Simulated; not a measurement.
# Charge state 0 of Si_i (4-fold void) in Si3N4 (P6_3/m)

Wanted: the geometry of Si_i (4-fold void) at charge 0 in Si3N4 (P6_3/m), and the states that it brings. We take a cell of 126 host atoms with 1 Si put in.

Program: an electronic-structure code. Level of theory: plane-wave PAW DFT, PBEsol; relaxation and single points of a defect supercell. Results are calculated unless marked as measured.

### Step 1. Set-up

The cell holds 127 atoms: 55 Si and 72 N. Cell: a = 13.206 Å, b = 13.206 Å, c = 8.731 Å, α = 90.0°, β = 90.0°, γ = 120.0°. It derives from Si3N4 (space group P6_3/m). Nearest the centre at fractional (0.354, 0.639, 0.218): Si127 at 0.00 Å, N25 at 2.21 Å, Si2 at 2.21 Å, N29 at 2.21 Å, N35 at 2.21 Å, N71 at 2.54 Å, Si5 at 2.58 Å, Si11 at 2.85 Å.

Screening for the image-charge correction: ε∞ = (4.29, 4.29, 4.37), ε0 = (8.29, 8.29, 8.25), from a response run on this crystal (DFPT, PBEsol) at that run's own cell.

The cell's shortest repeat is 8.7 Å.

### Step 2. Relaxing the atoms, PBEsol

Each atom starts 0.05 Å or so off its site in a random direction. Forces are taken at one point at (¼, ¼, ¼).

q0.relax/input.yaml reads:

```yaml
crystal:
  lattice:
    - [11.43668588, 6.60297367, 0.0]
    - [-11.43668588, 6.60297367, 0.0]
    - [0.0, 0.0, 8.73076733]
  atoms:
    - { symbol: Si, position: [0.01950046, 0.80655545, 0.25] }
    - { symbol: Si, position: [0.3528338, 0.47322211, 0.25] }
    - { symbol: Si, position: [0.68616713, 0.13988878, 0.25] }
    - { symbol: Si, position: [0.21294502, 0.01950046, 0.08333333] }
    - { symbol: Si, position: [0.54627835, 0.68616713, 0.08333333] }
    - { symbol: Si, position: [0.87961168, 0.3528338, 0.08333333] }
    - { symbol: Si, position: [0.13988878, 0.45372165, 0.08333333] }
    - { symbol: Si, position: [0.47322211, 0.12038832, 0.08333333] }
    - { symbol: Si, position: [0.80655545, 0.78705498, 0.08333333] }
    - { symbol: Si, position: [0.19344455, 0.21294502, 0.25] }
    - { symbol: Si, position: [0.52677789, 0.87961168, 0.25] }
    - { symbol: Si, position: [0.86011122, 0.54627835, 0.25] }
    - { symbol: Si, position: [0.12038832, 0.6471662, 0.25] }
    - { symbol: Si, position: [0.45372165, 0.31383287, 0.25] }
    - { symbol: Si, position: [0.78705498, 0.98049954, 0.25] }
    - { symbol: Si, position: [0.31383287, 0.86011122, 0.08333333] }
    - { symbol: Si, position: [0.6471662, 0.52677789, 0.08333333] }
    - { symbol: Si, position: [0.98049954, 0.19344455, 0.08333333] }
    - { symbol: "N", position: [0.0, 0.66666667, 0.25] }
    - { symbol: "N", position: [0.33333333, 0.33333333, 0.25] }
    - { symbol: "N", position: [0.66666667, 0.0, 0.25] }
    - { symbol: "N", position: [0.0, 0.33333333, 0.08333333] }
    - { symbol: "N", position: [0.33333333, 0.0, 0.08333333] }
    - { symbol: "N", position: [0.66666667, 0.66666667, 0.08333333] }
    - { symbol: "N", position: [0.21345843, 0.45653274, 0.25] }
    - { symbol: "N", position: [0.54679176, 0.12319941, 0.25] }
    - { symbol: "N", position: [0.8801251, 0.78986608, 0.25] }
    - { symbol: "N", position: [0.09025902, 0.8801251, 0.08333333] }
    - { symbol: "N", position: [0.42359235, 0.54679176, 0.08333333] }
    - { symbol: "N", position: [0.75692569, 0.21345843, 0.08333333] }
    - { symbol: "N", position: [0.12319941, 0.57640765, 0.08333333] }
    - { symbol: "N", position: [0.45653274, 0.24307431, 0.08333333] }
    - { symbol: "N", position: [0.78986608, 0.90974098, 0.08333333] }
    - { symbol: "N", position: [0.21013392, 0.09025902, 0.25] }
    - { symbol: "N", position: [0.54346726, 0.75692569, 0.25] }
    - { symbol: "N", position: [0.87680059, 0.42359235, 0.25] }
    - { symbol: "N", position: [0.1198749, 0.21013392, 0.08333333] }
    - { symbol: "N", position: [0.45320824, 0.87680059, 0.08333333] }
    - { symbol: "N", position: [0.78654157, 0.54346726, 0.08333333] }
    - { symbol: "N", position: [0.24307431, 0.78654157, 0.25] }
    - { symbol: "N", position: [0.57640765, 0.45320824, 0.25] }
    - { symbol: "N", position: [0.90974098, 0.1198749, 0.25] }
    - { symbol: Si, position: [0.01950046, 0.80655545, 0.58333333] }
    - { symbol: Si, position: [0.3528338, 0.47322211, 0.58333333] }
    - { symbol: Si, position: [0.68616713, 0.13988878, 0.58333333] }
    - { symbol: Si, position: [0.21294502, 0.01950046, 0.41666667] }
    - { symbol: Si, position: [0.54627835, 0.68616713, 0.41666667] }
    - { symbol: Si, position: [0.87961168, 0.3528338, 0.41666667] }
    - { symbol: Si, position: [0.13988878, 0.45372165, 0.41666667] }
    - { symbol: Si, position: [0.47322211, 0.12038832, 0.41666667] }
    - { symbol: Si, position: [0.80655545, 0.78705498, 0.41666667] }
    - { symbol: Si, position: [0.19344455, 0.21294502, 0.58333333] }
    - { symbol: Si, position: [0.52677789, 0.87961168, 0.58333333] }
    - { symbol: Si, position: [0.86011122, 0.54627835, 0.58333333] }
    - { symbol: Si, position: [0.12038832, 0.6471662, 0.58333333] }
    - { symbol: Si, position: [0.45372165, 0.31383287, 0.58333333] }
    - { symbol: Si, position: [0.78705498, 0.98049954, 0.58333333] }
    - { symbol: Si, position: [0.31383287, 0.86011122, 0.41666667] }
    - { symbol: Si, position: [0.6471662, 0.52677789, 0.41666667] }
    - { symbol: Si, position: [0.98049954, 0.19344455, 0.41666667] }
    - { symbol: "N", position: [0.0, 0.66666667, 0.58333333] }
    - { symbol: "N", position: [0.33333333, 0.33333333, 0.58333333] }
    - { symbol: "N", position: [0.66666667, 0.0, 0.58333333] }
    - { symbol: "N", position: [0.0, 0.33333333, 0.41666667] }
    - { symbol: "N", position: [0.33333333, 0.0, 0.41666667] }
    - { symbol: "N", position: [0.66666667, 0.66666667, 0.41666667] }
    - { symbol: "N", position: [0.21345843, 0.45653274, 0.58333333] }
    - { symbol: "N", position: [0.54679176, 0.12319941, 0.58333333] }
    - { symbol: "N", position: [0.8801251, 0.78986608, 0.58333333] }
    - { symbol: "N", position: [0.09025902, 0.8801251, 0.41666667] }
    - { symbol: "N", position: [0.42359235, 0.54679176, 0.41666667] }
    - { symbol: "N", position: [0.75692569, 0.21345843, 0.41666667] }
    - { symbol: "N", position: [0.12319941, 0.57640765, 0.41666667] }
    - { symbol: "N", position: [0.45653274, 0.24307431, 0.41666667] }
    - { symbol: "N", position: [0.78986608, 0.90974098, 0.41666667] }
    - { symbol: "N", position: [0.21013392, 0.09025902, 0.58333333] }
    - { symbol: "N", position: [0.54346726, 0.75692569, 0.58333333] }
    - { symbol: "N", position: [0.87680059, 0.42359235, 0.58333333] }
    - { symbol: "N", position: [0.1198749, 0.21013392, 0.41666667] }
    - { symbol: "N", position: [0.45320824, 0.87680059, 0.41666667] }
    - { symbol: "N", position: [0.78654157, 0.54346726, 0.41666667] }
    - { symbol: "N", position: [0.24307431, 0.78654157, 0.58333333] }
    - { symbol: "N", position: [0.57640765, 0.45320824, 0.58333333] }
    - { symbol: "N", position: [0.90974098, 0.1198749, 0.58333333] }
    - { symbol: Si, position: [0.01950046, 0.80655545, 0.91666667] }
    - { symbol: Si, position: [0.3528338, 0.47322211, 0.91666667] }
    - { symbol: Si, position: [0.68616713, 0.13988878, 0.91666667] }
    - { symbol: Si, position: [0.21294502, 0.01950046, 0.75] }
    - { symbol: Si, position: [0.54627835, 0.68616713, 0.75] }
    - { symbol: Si, position: [0.87961168, 0.3528338, 0.75] }
    - { symbol: Si, position: [0.13988878, 0.45372165, 0.75] }
    - { symbol: Si, position: [0.47322211, 0.12038832, 0.75] }
    - { symbol: Si, position: [0.80655545, 0.78705498, 0.75] }
    - { symbol: Si, position: [0.19344455, 0.21294502, 0.91666667] }
    - { symbol: Si, position: [0.52677789, 0.87961168, 0.91666667] }
    - { symbol: Si, position: [0.86011122, 0.54627835, 0.91666667] }
    - { symbol: Si, position: [0.12038832, 0.6471662, 0.91666667] }
    - { symbol: Si, position: [0.45372165, 0.31383287, 0.91666667] }
    - { symbol: Si, position: [0.78705498, 0.98049954, 0.91666667] }
    - { symbol: Si, position: [0.31383287, 0.86011122, 0.75] }
    - { symbol: Si, position: [0.6471662, 0.52677789, 0.75] }
    - { symbol: Si, position: [0.98049954, 0.19344455, 0.75] }
    - { symbol: "N", position: [0.0, 0.66666667, 0.91666667] }
    - { symbol: "N", position: [0.33333333, 0.33333333, 0.91666667] }
    - { symbol: "N", position: [0.66666667, 0.0, 0.91666667] }
    - { symbol: "N", position: [0.0, 0.33333333, 0.75] }
    - { symbol: "N", position: [0.33333333, 0.0, 0.75] }
    - { symbol: "N", position: [0.66666667, 0.66666667, 0.75] }
    - { symbol: "N", position: [0.21345843, 0.45653274, 0.91666667] }
    - { symbol: "N", position: [0.54679176, 0.12319941, 0.91666667] }
    - { symbol: "N", position: [0.8801251, 0.78986608, 0.91666667] }
    - { symbol: "N", position: [0.09025902, 0.8801251, 0.75] }
    - { symbol: "N", position: [0.42359235, 0.54679176, 0.75] }
    - { symbol: "N", position: [0.75692569, 0.21345843, 0.75] }
    - { symbol: "N", position: [0.12319941, 0.57640765, 0.75] }
    - { symbol: "N", position: [0.45653274, 0.24307431, 0.75] }
    - { symbol: "N", position: [0.78986608, 0.90974098, 0.75] }
    - { symbol: "N", position: [0.21013392, 0.09025902, 0.91666667] }
    - { symbol: "N", position: [0.54346726, 0.75692569, 0.91666667] }
    - { symbol: "N", position: [0.87680059, 0.42359235, 0.91666667] }
    - { symbol: "N", position: [0.1198749, 0.21013392, 0.75] }
    - { symbol: "N", position: [0.45320824, 0.87680059, 0.75] }
    - { symbol: "N", position: [0.78654157, 0.54346726, 0.75] }
    - { symbol: "N", position: [0.24307431, 0.78654157, 0.91666667] }
    - { symbol: "N", position: [0.57640765, 0.45320824, 0.91666667] }
    - { symbol: "N", position: [0.90974098, 0.1198749, 0.91666667] }
    - { symbol: Si, position: [0.353657, 0.639349, 0.218405] }
  host:
    repeats: [1, 1, 3]
    atoms:
      - { symbol: Si, position: [0.01950046, 0.80655545, 0.75] }
      - { symbol: Si, position: [0.3528338, 0.47322211, 0.75] }
      # ... 40 more atoms of the perfect host
basis:
  ecutwfc: 420
  xc_grid: 2
hamiltonian:
  xc: pbesol
  pseudopotentials: { kind: paw, paw: { folder: soft_1 }, xc_functional: pbe }
kpoints:
  mp_grid: { grid: [1, 1, 1], shift: [0.25, 0.25, 0.25] }
scf:
  occupations: { method: fixed }
  max_iter: 80
output:
  forces: true
  charged_corrections:
    epsilon: [4.29, 4.29, 4.37]
    static_epsilon: [8.29, 8.29, 8.25]
    defect_position: [0.353657, 0.639349, 0.218405]
relax:
  f_tol: 0.02
  max_steps: 80
  random_displacement: { amplitude: 0.05, seed: 1336 }
checkpoint:
  write: "../q0.relax.run"
  compress: false
  write_wavefunctions: true
  write_every: 100000
```

Command:

```
dft run input.yaml --threads 8 --pin off --max-ram 15073MiB --backend cpu --events-out ev --progress --plain --runs-dir out
```

Numbers of over 12 decimals in the logs are rounded to 6 here.

The log of the run:

```text
[... repeated set-up lines and file paths are left out, and long positions are rounded to six places ...]
Engine: dft, aarch64-unknown-linux-gnu
Pseudopotentials: kind: paw
Pseudopotential: Si, paw, valence charge 4, recommended cutoff 420 eV (normal), soft_1/Si.paw
Pseudopotential: N, paw, valence charge 5, recommended cutoff 420 eV (normal), soft_1/N.paw
Functional definition: PBEsol
  exchange = pbesol_x
  correlation = pbesol_c
Crystal: 127 atoms, lattice volume = 1318.628 Å³
Basis set: ecut = 420 eV, 25805 PW (Γ), exchange–correlation on 180×180×120 points (8 copies of the dense FFT grid, shifted against one another)
Bands: 417, of which v1, the nominal top of the filled ones, is band 290 counted from 1 (289 counted from 0)
Symmetry: 1 space group operations
k-points: 1
Non-local potential: Si, projectors of the file, l = 0: 2, l = 1: 2, l = 2: 1
Non-local potential: N, projectors of the file, l = 0: 2, l = 1: 2, l = 2: 1
PAW form: soft (Blöchl's): semilocal exchange-correlation on the pseudo side does not see the compensation charge
PAW frozen core: Si, regenerated for the run's functional, and the local potential with it (the file was generated under x = pbe(κ = 0.804, μ = 0.219515), c = pbe(β = 0.066725))
PAW frozen core: N, regenerated for the run's functional, and the local potential with it (the file was generated under x = pbe(κ = 0.804, μ = 0.219515), c = pbe(β = 0.066725))
PAW one-centre angular grid: Si, 110 points (default); XC on 64 Gauss nodes
PAW one-centre angular grid: N, 110 points (default); XC on 64 Gauss nodes
Initial density: superposition of atomic densities (chi_scale 0.1, normalization cell, long waves kept (reshape's long-wave potential 0.21 eV rms))
Initial wavefunctions: pseudopotential atomic-orbital guess
Functional: x = pbesol(κ = 0.804, μ = 0.123457), c = pbesol(β = 0.046)
SCF iter   1: F=—  HF=-61669.264119 eV  |F-HF|=—  |Δ(HF+E_count)|=         —  Δρ=1.48e-1  dr2=3.03e2  ethr=3.10e-3  ⟨swp⟩=6.0  Hψ=1657  notcnv=0  defer=125
preconditioner: auto → Resta (q_TF=auto, 2.379 Å⁻¹)  ε∞=3.6  [insulator: Δε(μ)=1.206 eV  Ē_g=15.300 eV  n_scr=282 (ndim 8)  ℏωp=24.6 eV  f_vac=0.008  ε∞_Penn≈3.6]
SCF iter   2: F=—  HF=-61577.357170 eV  |F-HF|=—  |Δ(HF+E_count)|=    9.19e1  Δρ=4.85e-2  dr2=1.86e1  ethr=3.10e-3  ⟨swp⟩=4.0  Hψ=944  notcnv=0  defer=124
SCF iter   3: F=—  HF=-61573.816055 eV  |F-HF|=—  |Δ(HF+E_count)|=    3.54e0  Δρ=2.36e-2  dr2=4.14e0  ethr=3.10e-3  ⟨swp⟩=3.0  Hψ=304  notcnv=0  defer=124
SCF iter   4: F=—  HF=-61573.240740 eV  |F-HF|=—  |Δ(HF+E_count)|=   5.75e-1  Δρ=4.49e-3  dr2=3.85e-1  ethr=7.13e-4  ⟨swp⟩=4.0  Hψ=724  notcnv=0  defer=124
SCF iter   5: F=—  HF=-61573.203929 eV  |F-HF|=—  |Δ(HF+E_count)|=   3.68e-2  Δρ=1.75e-3  dr2=6.15e-2  ethr=6.63e-5  ⟨swp⟩=4.0  Hψ=592  notcnv=0  defer=125
SCF iter   6: F=—  HF=-61573.218517 eV  |F-HF|=—  |Δ(HF+E_count)|=   1.46e-2  Δρ=7.62e-4  dr2=1.06e-2  ethr=1.06e-5  ⟨swp⟩=5.0  Hψ=591  notcnv=0  defer=125
SCF iter   7: F=—  HF=-61573.222803 eV  |F-HF|=—  |Δ(HF+E_count)|=   4.29e-3  Δρ=2.56e-4  dr2=1.49e-3  ethr=1.84e-6  ⟨swp⟩=2.0  Hψ=587  notcnv=0  defer=125
SCF iter   8: F=—  HF=-61573.223611 eV  |F-HF|=—  |Δ(HF+E_count)|=   8.08e-4  Δρ=8.57e-5  dr2=1.80e-4  ethr=2.57e-7  ⟨swp⟩=2.0  Hψ=635  notcnv=0  defer=125
SCF iter   9: F=—  HF=-61573.223965 eV  |F-HF|=—  |Δ(HF+E_count)|=   3.54e-4  Δρ=5.69e-5  dr2=4.46e-5  ethr=3.11e-8  ⟨swp⟩=2.0  Hψ=585  notcnv=0  defer=125
SCF iter  10: F=-61573.223985 eV  HF=-61573.223982 eV  |F-HF|=2.60e-6  |Δ(HF+E_count)|=   1.76e-5  Δρ=1.58e-5  dr2=3.67e-6  ethr=1.72e-9  ⟨swp⟩=3.0  Hψ=1381  notcnv=0
SCF 1 converged in 10 iterations: F = -61573.223985 eV  dr2 = 3.67e-6
  greatest PAW one-centre occupation: 0.803 electrons in one spin orbital (limit 2), on the N atom at site 70 (counted from 0), in its partial waves of l = 0
relax step   1: F+E_penalty+E_count = -61573.22398474 eV  Δ(F+E_penalty+E_count) = +0.000e0 eV  max|allowed force component| = 4.813e0 eV/Å  Δτ_max = 0.0000 Å  (10 SCF iters, dr2 threshold 1.00e-5 eV, accepted)
[... the SCF cycles and remarks between the steps are left out from here to the last step ...]
relax step   2: F+E_penalty+E_count = -61577.58078706 eV  Δ(F+E_penalty+E_count) = -4.357e0 eV  max|allowed force component| = 2.228e0 eV/Å  Δτ_max = 0.1972 Å  (6 SCF iters, dr2 threshold 1.00e-4 eV, accepted)
relax step   3: F+E_penalty+E_count = -61579.78234262 eV  Δ(F+E_penalty+E_count) = -2.202e0 eV  max|allowed force component| = 4.862e-1 eV/Å  Δτ_max = 0.1585 Å  (6 SCF iters, dr2 threshold 1.00e-4 eV, accepted)
relax step   4: F+E_penalty+E_count = -61579.79563679 eV  Δ(F+E_penalty+E_count) = -1.329e-2 eV  max|allowed force component| = 7.310e-1 eV/Å  Δτ_max = 0.2000 Å  (7 SCF iters, dr2 threshold 1.48e-5 eV, accepted)
relax step   5: F+E_penalty+E_count = -61579.92267991 eV  Δ(F+E_penalty+E_count) = -1.270e-1 eV  max|allowed force component| = 1.563e-1 eV/Å  Δτ_max = 0.1166 Å  (5 SCF iters, dr2 threshold 3.34e-5 eV, accepted)
relax step   6: F+E_penalty+E_count = -61579.93117097 eV  Δ(F+E_penalty+E_count) = -8.491e-3 eV  max|allowed force component| = 7.740e-2 eV/Å  Δτ_max = 0.0178 Å  (6 SCF iters, dr2 threshold 1.53e-6 eV, accepted)
relax step   7: F+E_penalty+E_count = -61579.90568642 eV  Δ(F+E_penalty+E_count) = +2.548e-2 eV  max|allowed force component| = 4.411e-1 eV/Å  Δτ_max = 0.1060 Å  (8 SCF iters, rejected (line search))
relax step   8: F+E_penalty+E_count = -61579.93828044 eV  Δ(F+E_penalty+E_count) = -7.109e-3 eV  max|allowed force component| = 5.740e-2 eV/Å  Δτ_max = 0.0512 Å  (8 SCF iters, accepted)
relax step   9: F+E_penalty+E_count = -61579.93162135 eV  Δ(F+E_penalty+E_count) = +6.659e-3 eV  max|allowed force component| = 2.612e-1 eV/Å  Δτ_max = 0.0531 Å  (7 SCF iters, dr2 threshold 8.08e-7 eV, rejected (line search))
relax step  10: F+E_penalty+E_count = -61579.94057417 eV  Δ(F+E_penalty+E_count) = -2.294e-3 eV  max|allowed force component| = 2.084e-2 eV/Å  Δτ_max = 0.0259 Å  (7 SCF iters, accepted)
relax step  11: F+E_penalty+E_count = -61579.94095476 eV  Δ(F+E_penalty+E_count) = -3.806e-4 eV  max|allowed force component| = 2.527e-2 eV/Å  Δτ_max = 0.0201 Å  (7 SCF iters, accepted)
SCF iter   1: F=—  HF=-61579.942042 eV  |F-HF|=—  |Δ(HF+E_count)|=         —  Δρ=2.16e-4  dr2=5.94e-4  ethr=9.49e-7  ⟨swp⟩=5.0  Hψ=800  notcnv=0  defer=125
SCF iter   2: F=—  HF=-61579.941903 eV  |F-HF|=—  |Δ(HF+E_count)|=   1.39e-4  Δρ=1.09e-4  dr2=1.28e-4  ethr=1.02e-7  ⟨swp⟩=2.0  Hψ=427  notcnv=0  defer=124
SCF iter   3: F=—  HF=-61579.941853 eV  |F-HF|=—  |Δ(HF+E_count)|=   5.03e-5  Δρ=3.38e-5  dr2=1.31e-5  ethr=2.21e-8  ⟨swp⟩=2.0  Hψ=513  notcnv=0  defer=122
SCF iter   4: F=—  HF=-61579.941139 eV  |F-HF|=—  |Δ(HF+E_count)|=   7.14e-4  Δρ=8.82e-6  dr2=1.05e-6  ethr=2.26e-9  ⟨swp⟩=2.0  Hψ=585  notcnv=0  defer=122
SCF iter   5: F=—  HF=-61579.941139 eV  |F-HF|=—  |Δ(HF+E_count)|=   2.01e-8  Δρ=2.78e-6  dr2=1.30e-7  ethr=1.82e-10  ⟨swp⟩=2.0  Hψ=480  notcnv=0  defer=122
SCF iter   6: F=-61579.941139 eV  HF=-61579.941139 eV  |F-HF|=2.44e-9  |Δ(HF+E_count)|=   1.61e-8  Δρ=1.28e-6  dr2=2.63e-8  ethr=1.72e-11  ⟨swp⟩=5.0  Hψ=1220  notcnv=0
SCF 12 converged in 6 iterations: F = -61579.941139 eV  dr2 = 2.63e-8
relax step  12: F+E_penalty+E_count = -61579.94113890 eV  Δ(F+E_penalty+E_count) = -1.841e-4 eV  max|allowed force component| = 1.944e-2 eV/Å  Δτ_max = 0.0087 Å  (6 SCF iters, accepted)
NSCF: frozen V_eff on 1 k-points
the band table was solved once a step of the walk had ended and its energy, with any forces and stress, was formed, with the checks that follow a solve (2204 applications of the Hamiltonian). They found nothing against the state; [...]
SCF converged after 6 iterations
Free energy (F): -61579.941139 eV
Harris-Foulkes:  -61579.941139 eV  (|F-HF|=2.44e-9)
Internal energy: -61579.941139 eV  (E = F + TS)
E sigma→0 (E₀):  -61579.941139 eV
Fermi energy:    10.660020 eV
--- Per-component energies (eV) ---
  E_band       = 583.959736
  E_kinetic    = 11997.612734
  E_local      = -17952.146694  (includes V_loc(G=0)·N_el)
  E_nonlocal   = 3696.208644
  E_hartree    = 6312.355278
  E_xc         = -7433.433490
  E_vxc        = -8184.100227  (∫ρ·V_xc dr)
  E_paw        = -36291.561488  (= ΣΔE_a)
  E_vpaw       = -1598.393118  (= ΣTr[D̂ρ^β])
  E_aug_tail   = 0.064618  (compensation charges beyond the density's cutoff)
  E_ewald      = -21912.799695
  E_core_change = 3.758953  (= ΣΔE_core)
  E_smearing   = -0.000000  (= −TS)
  E_closure    = 0.000000  (closes the sum)
  Σ components = -61579.941139   (vs F -61579.941139, Δ=0.00e0)
--- Forces (eV/Å), atoms counted from 1 ---
  atom   1  Si    -0.00177642    -0.00507666     0.00013401
  atom   2  Si     0.01918862     0.01002186     0.00388463
  [... 2 atoms left out ...]
  atom   5  Si    -0.00859570    -0.00107116    -0.00083172
  [... 1 atom left out ...]
  atom   7  Si    -0.00249336    -0.00500191    -0.00909349
  [... 3 atoms left out ...]
  atom  11  Si    -0.00284338    -0.00366441    -0.00351442
  [... 13 atoms left out ...]
  atom  25  N     -0.00227452    -0.00060155    -0.00673997
  [... 3 atoms left out ...]
  atom  29  N      0.00100609    -0.00336918     0.00788858
  [... 5 atoms left out ...]
  atom  35  N     -0.00131149     0.00437258     0.00171080
  [... 11 atoms left out ...]
  atom  47  Si     0.00081276    -0.01014428    -0.00186707
  [... 23 atoms left out ...]
  atom  71  N      0.00051978     0.00683394     0.00142540
  [... 55 atoms left out ...]
  atom 127  Si    -0.00834267     0.01944353    -0.00336135
  max |Σ_I F_I| component: 2.21e-5 eV/Å
--- Band table (eV) ---
  k-point 0: bands = ["-9.7438", "-9.5739", "-9.5129", "-9.1225", [... 409 left out ...] "17.2656", "17.2828", "17.2932", "17.3224"]
--- Relaxed structure (12 steps of the walk, 10 accepted, 0 SCFs on fresh bases) ---
  F+E_penalty+E_count = -61579.94113890 eV   max|allowed force component| = 1.944e-2 eV/Å
  atoms:
    - { symbol: Si, position: [0.020787, 0.806878, 0.250092] }
    - { symbol: Si, position: [0.349847, 0.481272, 0.259316] }
    [... 2 atoms left out ...]
    - { symbol: Si, position: [0.553137, 0.689348, 0.074313] }
    [... 1 atom left out ...]
    - { symbol: Si, position: [0.133595, 0.446059, 0.083937] }
    [... 3 atoms left out ...]
    - { symbol: Si, position: [0.530264, 0.887061, 0.248198] }
    [... 13 atoms left out ...]
    - { symbol: N, position: [0.196329, 0.429695, 0.250123] }
    [... 3 atoms left out ...]
    - { symbol: N, position: [0.425714, 0.549330, 0.082755] }
    [... 5 atoms left out ...]
    - { symbol: N, position: [0.536452, 0.753479, 0.245120] }
    [... 11 atoms left out ...]
    - { symbol: Si, position: [0.545631, 0.683664, 0.418281] }
    [... 23 atoms left out ...]
    - { symbol: N, position: [0.431743, 0.540921, 0.427134] }
    [... 55 atoms left out ...]
    - { symbol: Si, position: [0.356319, 0.655850, 0.174084] }
```

It took 2.8 min on 8 threads of Arm Neoverse V2, shared host; peak memory 3.1 GiB.

(Continued in part 2 of 2.)

[Logs are printed without paths, hosts, clocks, repeated set-up lines and the standing remarks that a program may print on its own settings, such as how far it seeks lower states.]

[Hosts, paths, dates, database ids (printed as entryN), source tags and the programs' standing remarks are cut or masked in the printed files.]

[A defect's name tells the site on which it was built; relaxed atoms can leave that site.]

[For some hosts the program warned that the k-mesh of the response run may be too coarse for force constants and the static dielectric constant; such warnings are not shown here.]
